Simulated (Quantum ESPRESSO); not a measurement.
Entries from a set of simulations; values are calculated unless marked as measured. Some values are withheld and marked by numbers in brackets.

**HfPbO3 (Pm-3m): zone-centre phonons**

The structure is cubic, space group Pm-3m (No. 221). The conventional cell has a = 4.063 Å, b = 4.063 Å, c = 4.063 Å, α = 90.00°, β = 90.00°, γ = 90.00°. Hf has 6 O at 2.03 Å nearest. Pb has 12 O at 2.87 Å nearest. O has 2 Hf at 2.03 Å nearest. Farther neighbours and most contacts between anions are not listed.

```
Hf Pb O
1.0
     4.06332    0.00000    0.00000
     0.00000    4.06332    0.00000
     0.00000    0.00000    4.06332
Hf Pb O
1 1 3
Cartesian
  2.0317 2.0317 2.0317
  0.0000 0.0000 0.0000
  0.0000 2.0317 2.0317
  2.0317 0.0000 2.0317
  2.0317 2.0317 0.0000
```

```
method                                                                 : DFT LDA, scalar-relativistic, plane waves, PseudoDojo norm-conserving pseudopotentials
program                                                                : Quantum ESPRESSO 7.5
settings of one run                                                    : cutoff 92 Ry, 8×8×8 k-mesh, fixed occupations, response threshold 1.00e-18, field response on, q point (0, 0, 0)
notes                                                                  : These are harmonic frequencies at zero temperature: anharmonic shifts and linewidths and thermal expansion are left out. Spin-orbit coupling is left out, which can matter for the heavy elements here. The structure comes from a database and need not be the phase that is stable at ambient conditions.
space group after relaxation                                           : Pm-3m
volume per atom                                                        : 13.4 Å³
gap on the k-mesh                                                      : 2.41 eV
highest optical zone-centre mode (no LO-TO term)                       : [2]
lowest optical zone-centre mode                                        : [1]
highest mode moved by the LO-TO term                                   : 706.9 cm⁻¹
mean high-frequency dielectric constant                                : 6.65
largest Born charge in size (third of the trace)                       : 5.70 e
imaginary optical modes at the zone centre (no q mesh in this session) : yes
```

Q: Give the missing entries.

[1] lowest optical zone-centre mode (HfPbO3): -119.5 cm⁻¹. At the LDA level the optical modes of HfPbO3 (Pm-3m) at the zone centre (no LO-TO term) run from 119i to 596 cm⁻¹, so the structure is a saddle point, with 3 modes beyond 10i cm⁻¹ there.
[2] highest optical zone-centre mode (no LO-TO term) (HfPbO3): 596.4 cm⁻¹. At the LDA level the optical modes of HfPbO3 (Pm-3m) at the zone centre (no LO-TO term) run from 119i to 596 cm⁻¹, so the structure is a saddle point, with 3 modes beyond 10i cm⁻¹ there.

Measured cost of this study's runs, whether or not they are used above (LDA, HfPbO3, 5 atoms), on shared hosts:

| program | run | k-mesh | cutoff | hardware | runs | wall time |
| --- | --- | --- | --- | --- | --- | --- |
| Quantum ESPRESSO's pw.x | SCF | 4×4×4 | 92 Ry | 4 MPI ranks of Arm Neoverse V2 | 1 | 9.3 s |
| Quantum ESPRESSO's pw.x | cell relaxation | 6×6×6 | 110 Ry | 4 MPI ranks of Arm Neoverse V2 | 1 | 2.1 min |
| Quantum ESPRESSO's pw.x | SCF | 8×8×8 | 92 Ry | 4 MPI ranks of Arm Neoverse V2 | 5 | 33 to 42 s each |
| Quantum ESPRESSO's ph.x | phonons by linear response | 8×8×8 | 92 Ry | 4 MPI ranks of Arm Neoverse V2 | 1 | 20 min |
| Quantum ESPRESSO's dynmat.x | zone-centre modes, IR and Raman | 8×8×8 | 92 Ry | 1 thread of Arm Neoverse V2 | 2 | 0.45 s each |

Each time is that of one step. Some steps read the files of earlier runs, which need not all be listed here.

[Host names and launcher messages were left out of these logs when they were recorded.]

[Logs are printed without paths, hosts, clocks, repeated set-up lines and the standing remarks that a program may print on its own settings, such as how far it seeks lower states.]

[Hosts, paths, dates, database ids (printed as entryN), source tags and the programs' standing remarks are cut or masked in the printed files.]
